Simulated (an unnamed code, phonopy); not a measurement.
Quasi-harmonic thermodynamics of NaF (Villiaumite, Fm-3m). The structure is cubic, space group Fm-3m (No. 225). Conventional cell: a = 4.629 Å, b = 4.629 Å, c = 4.629 Å, α = 90.00°, β = 90.00°, γ = 90.00°. Na has 6 F at 2.31 Å nearest. F has 6 Na at 2.31 Å nearest. Farther neighbours and most contacts between anions are not listed. The calculation used DFT PBEsol, scalar-relativistic, plane waves, PAW in the unnamed code and phonopy 4.10.0, with cutoff 487.2 eV, 8×8×8 k-mesh, fixed occupations, highest temperature 800 K, menu sort converge, 4×4×4 q-mesh in one of its runs. The settings of these figures are PBEsol, 487.2 eV, k 8×8×8, q 4×4×4, the volume expansion coefficient at 298 K is 121.8 1e-6/K and the C_P at 298 K is 24.26 J/mol-atom/K. The entropy at 298 K is 27.46 J/mol-atom/K and the isothermal bulk modulus at 298 K is 40.01 GPa. The Grüneisen parameter at 298 K is 1.652 and the volume at 298 K is 12.89 Å³/atom. The principal linear expansion coefficients at 298 K are 40.58, 40.58, 40.58 1e-6/K. It took 8 runs, 4.8 min in all on 4 threads of AMD EPYC 9R45 (Zen 5), shared host (the runs of this entry). Near room temperature NaF (Villiaumite) expands by 122 × 10⁻⁶/K in volume by PBEsol, with C_P = 24.3 J/(mol K) per mole of atoms and B_T = 40.0 GPa. At some temperatures (first at 800 K) the program's own estimate of the fit error is large against the linear coefficients, so those rows are unreliable. The program's warnings: thermal expansion settings. Between 298.15 and 800 K the bulk modulus falls by 56 % and the Grüneisen parameter grows; in this range the quasi-harmonic approximation, which lacks anharmonicity at fixed volume, tends to overshoot.

```xyz
2
Lattice="0.0000 2.3146 2.3146 2.3146 0.0000 2.3146 2.3146 2.3146 0.0000" Properties=species:S:1:pos:R:3 pbc="T T T"
Na    0.0000    0.0000    0.0000
F     2.3146    2.3146    2.3146
```

[Logs are printed without paths, hosts, clocks, repeated set-up lines and the standing remarks that a program may print on its own settings, such as how far it seeks lower states.]

[Hosts, paths, dates, database ids (printed as entryN), source tags and the programs' standing remarks are cut or masked in the printed files.]

[A step with changed settings may run another functional than the one named; its input shows which.]
